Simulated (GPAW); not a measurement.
# How AlP absorbs and reflects light

Wanted: where AlP starts to absorb, how strongly, and its refractive index. The cell comes from an older database entry, whose edges can differ from later determinations, mostly by under a per cent.

Calculated with GPAW 26.7.0; DFT, PBE, plane-wave PAW (GPAW data sets), scalar-relativistic, RPA, optical limit.

Report form: the programs' logs are mostly left out.

The database entry behind the starting cell differs from later determinations by our own check (0.1 to 0.3 % short, probably kX units), so it need not match the best structure at ambient conditions.

## (1) Starting point

It takes space group F-43m (No. 216, cubic). The conventional cell has a = 5.451 Å, b = 5.451 Å, c = 5.451 Å, α = 90.00°, β = 90.00°, γ = 90.00°. P has 4 Al at 2.36 Å nearest. Nearest to Al lie 4 P at 2.36 Å. Farther neighbours are not listed.

## (2) Ground state

The self-consistent density comes first; it also tells whether there is a gap, which decides the occupations and the need for a Drude term.

This step: DFT, PBE, plane-wave PAW (GPAW data sets), scalar-relativistic, ground state (GPAW 26.7.0).

Contents of gs.py:

```python
from ase import Atoms
from ase.dft.bandgap import bandgap
from gpaw import GPAW, PW, FermiDirac

atoms = Atoms(['P', 'Al'],
              cell=[[0.000000000000, 2.725500000000, 2.725500000000],
                    [2.725500000000, 0.000000000000, 2.725500000000],
                    [2.725500000000, 2.725500000000, 0.000000000000]],
              scaled_positions=[[0.750000000000, 0.750000000000, 0.750000000000],
                                [0.000000000000, 0.000000000000, 0.000000000000]],
              pbc=[True, True, True])
atoms.calc = GPAW(mode=PW(500), xc='PBE', kpts={'size': (8, 8, 8), 'gamma': True},
                  occupations=FermiDirac(0.05), maxiter=150, txt='gs.txt')
print('energy (eV)', atoms.get_potential_energy())
print('Fermi level (eV)', atoms.calc.get_fermi_level())
print('valence electrons', atoms.calc.get_number_of_electrons())
print('gap (eV)', bandgap(atoms.calc, output=None)[0])
print('direct gap (eV)', bandgap(atoms.calc, direct=True, output=None)[0])
atoms.calc.write('gs.gpw')
```

Started as:

```
> OMP_NUM_THREADS=1 python gs.py
```

Elapsed: 4.5 s, on 1 thread of Arm Neoverse V1, shared host; peak memory 0.13 GiB.

Numbers from this step:

```
energy                 : -10.33 eV
Fermi energy           : 5.090 eV
gap on the k-mesh      : 1.567 eV
direct gap on the mesh : 3.343 eV
electrons              : 8
```

There is a gap, 1.57 eV on this mesh (points off the mesh can give less), so no carriers' term is needed.

## (3) Bands for the response

At the fixed density, many empty bands are solved on the mesh of the response, since the spectrum sums over them.

This step: DFT, PBE, plane-wave PAW (GPAW data sets), scalar-relativistic, bands at fixed density (GPAW 26.7.0).

Contents of nscf.py:

```python
from ase.dft.bandgap import bandgap
from gpaw import GPAW, FermiDirac

calc = GPAW('gs.gpw').fixed_density(kpts={'size': (15, 15, 15), 'gamma': True}, nbands=46, convergence={'bands': 40},
                                    occupations=FermiDirac(0.001), txt='nscf.txt')
print('gap (eV)', bandgap(calc, output=None)[0])
print('direct gap (eV)', bandgap(calc, direct=True, output=None)[0])
print('top band over the Fermi level (eV)', min(calc.get_eigenvalues(kpt=k)[39] for k in range(len(calc.get_ibz_k_points()))) - calc.get_fermi_level())
calc.write('full.gpw', mode='all')
```

Started as:

```
> OMP_NUM_THREADS=1 python nscf.py
```

The job ended after 1.9 min (1 thread; peak memory 0.25 GiB).

This step gave:

| Quantity | Value |
| --- | --- |
| gap on the k-mesh | 1.596 eV |

## (4) Dielectric function, RPA

Local fields let the induced charge screen the field inside the cell, which as a rule lowers ε, most along directions where the density is uneven.

This step: DFT, PBE, plane-wave PAW (GPAW data sets), scalar-relativistic, RPA, optical limit (GPAW 26.7.0).

Contents of df.py:

```python
from gpaw.response.df import DielectricFunction

df = DielectricFunction('full.gpw', frequencies={'type': 'nonlinear', 'domega0': 0.03, 'omega2': 8},
                        ecut=60,
                        eta=0.2,
                        nbands=40,
                        txt='df.txt')
for direction in ['x']:
    df.get_dielectric_function(xc='RPA', direction=direction, filename=f'df_{direction}.csv')
```

Started as:

```
> OMP_NUM_THREADS=1 python df.py
```

Run time: 8.7 s. Hardware: 1 thread; peak memory 0.26 GiB.

Numbers from this step:

* electronic dielectric constant ε∞, mean over x, y and z (by symmetry where fewer were run): 7.505
* main peak of Im epsilon, first axis: 4.531 eV
* centre of weight of the strongest loss peak in the window: 16.70 eV

Values under the direct gap are tails of Lorentzian lines. Im ε, E ∥ x against photon energy; read off at these points:

```tsv
photon energy (eV)	Im ε, E ∥ x
0.0	0
1.0	0.114
2.0	0.319
3.0	1.08
4.0	11.5
4.5	20.6
5.0	15.2
6.0	8.74
7.0	5.35
8.0	3.41
9.0	2.31
10.0	1.73
11.0	1.16
12.0	0.824
13.0	0.563
14.0	0.395
15.0	0.376
16.0	0.329
17.0	0.313
18.0	0.243
19.0	0.214
20.0	0.138
21.0	0.134
22.0	0.114
23.0	0.106
24.0	0.0870
25.0	0.0901
26.0	0.102
27.0	0.0719
28.0	0.0745
29.0	0.0488
30.0	0.0379
31.0	0.0260
32.0	0.0248
33.0	0.0205
34.0	0.0165
35.0	0.0141
36.0	0.0139
```

Table of Re ε, E ∥ x by photon energy:

photon energy (eV), Re ε, E ∥ x and a bar from the least value:
```
        0        7.5 #################
        1        7.8 #################
        2        8.8 ###################
        3       11.6 #######################
        4       16.1 ##############################
        5       -1.3 ###
        6       -2.6 #
        7       -3.3 
        8       -2.5 #
        9       -2.0 ##
       10       -1.6 ###
       11       -1.3 ###
       12       -0.9 ####
       13       -0.6 ####
       14       -0.4 ####
       15       -0.1 #####
       16        0.0 #####
       17        0.1 #####
       18        0.2 #####
       19        0.3 #####
       20        0.3 ######
       21        0.4 ######
       22        0.5 ######
       23        0.5 ######
       24        0.6 ######
       25        0.6 ######
       26        0.6 ######
       27        0.6 ######
       28        0.6 ######
       29        0.7 ######
       30        0.7 ######
       31        0.7 ######
       32        0.7 ######
       33        0.8 ######
       34        0.8 ######
       35        0.8 ######
       36        0.8 ######
```

Values under the direct gap are tails of Lorentzian lines. Table of loss function −Im 1/ε at q → 0, E ∥ x by energy loss; read off at these points:

```tsv
energy loss (eV)	loss function −Im 1/ε at q → 0, E ∥ x
0.0	0
1.0	0.00189
2.0	0.00414
3.0	0.00795
4.0	0.0294
5.0	0.0651
6.0	0.105
7.0	0.136
8.0	0.191
9.0	0.248
10.0	0.318
11.0	0.395
12.0	0.544
13.0	0.883
14.0	1.29
15.0	2.46
16.0	3.03
16.3	3.13
17.0	2.72
17.6	3.01
18.0	2.79
19.0	1.92
20.0	1.08
21.0	0.748
22.0	0.497
23.0	0.403
24.0	0.277
25.0	0.244
26.0	0.276
27.0	0.180
28.0	0.178
29.0	0.112
30.0	0.0799
31.0	0.0514
32.0	0.0460
33.0	0.0361
34.0	0.0279
35.0	0.0228
36.0	0.0219
```

Values under the direct gap are tails of Lorentzian lines. Im ε, E ∥ x against photon energy; read off at these points:

```tsv
photon energy (eV)	without local fields	with local fields
0.0	0	0
1.0	0.141	0.114
2.0	0.397	0.319
3.0	1.36	1.08
4.0	15.0	11.5
4.5	26.5	20.6
5.0	17.6	15.2
6.0	10.3	8.74
7.0	5.60	5.35
8.0	3.36	3.41
9.0	2.03	2.31
10.0	1.41	1.73
11.0	0.851	1.16
12.0	0.592	0.824
13.0	0.434	0.563
14.0	0.283	0.395
15.0	0.301	0.376
16.0	0.227	0.329
17.0	0.183	0.313
18.0	0.125	0.243
19.0	0.104	0.214
20.0	0.0747	0.138
21.0	0.0695	0.134
22.0	0.0612	0.114
23.0	0.0475	0.106
24.0	0.0403	0.0870
25.0	0.0400	0.0901
26.0	0.0246	0.102
27.0	0.0255	0.0719
28.0	0.0249	0.0745
29.0	0.0208	0.0488
30.0	0.0206	0.0379
31.0	0.0172	0.0260
32.0	0.0172	0.0248
33.0	0.0162	0.0205
34.0	0.0134	0.0165
35.0	0.0136	0.0141
36.0	0.0132	0.0139
```

Table of refractive index n and extinction k by photon energy:

```tsv
photon energy (eV)	n	k
0	2.74	0
1	2.79	0.0205
2	2.96	0.0538
3	3.41	0.159
4	4.24	1.36
5	2.64	2.88
6	1.81	2.42
7	1.22	2.18
8	0.929	1.83
9	0.725	1.59
10	0.620	1.40
11	0.475	1.22
12	0.398	1.04
13	0.341	0.826
14	0.287	0.687
15	0.376	0.500
16	0.414	0.398
17	0.485	0.322
18	0.481	0.252
19	0.544	0.197
20	0.587	0.118
21	0.642	0.104
22	0.688	0.0832
23	0.712	0.0745
24	0.746	0.0583
25	0.777	0.0580
26	0.776	0.0655
27	0.794	0.0453
28	0.803	0.0464
29	0.813	0.0300
30	0.830	0.0228
31	0.843	0.0154
32	0.857	0.0145
33	0.867	0.0118
34	0.877	0.00939
35	0.886	0.00794
36	0.894	0.00780
```

Optical constants at common wavelengths, from n + ik = √ε:

```tsv
wavelength (nm)	n	k	R (%)	1/α
800	2.86	0.036	23.3	1.8 µm
532	3.07	0.073	25.8	578 nm
450	3.26	0.115	28.1	311 nm
365	3.80	0.340	34.4	85 nm
308	4.23	1.410	42.4	17 nm
248	2.64	2.882	51.0	6.8 nm
193	1.47	2.470	51.9	6.2 nm
```

Below the direct gap, k and the depth come from the tails of the Lorentzian lines, not from transitions.

Rows near the edge hang on the gap, which this functional as a rule makes too small, and phonon-assisted absorption is left out.

## (5) Summary of results

- electronic dielectric constant ε∞, mean over x, y and z (by symmetry where fewer were run) (RPA): 7.50
- main peak of Im epsilon, first axis: 4.53 eV
- centre of weight of the strongest loss peak in the window, first axis: 16.7 eV

At this level (PBE, RPA) AlP has ε∞ = 7.50 and n = 2.77 at 1550 nm, and Im ε peaks at 4.5 eV. On the mesh the gap is 1.60 eV and the least direct gap 3.34 eV, so on this mesh the band edges lie at different points. Local fields change the static value along x from 8.63 to 7.50 (-13 %). Excitons and phonon-assisted transitions are missing; PBE gaps are as a rule too small, which pulls the onset down and ε∞ up. The sum runs over mesh points, so small or evenly spaced maxima can still be ripples of the mesh.

[Machine, clock and banner lines and Python warnings are left out of the logs.]

[Logs are printed without paths, hosts, clocks, repeated set-up lines and the standing remarks that a program may print on its own settings, such as how far it seeks lower states.]

[Hosts, paths, dates, database ids (printed as entryN), source tags and the programs' standing remarks are cut or masked in the printed files.]
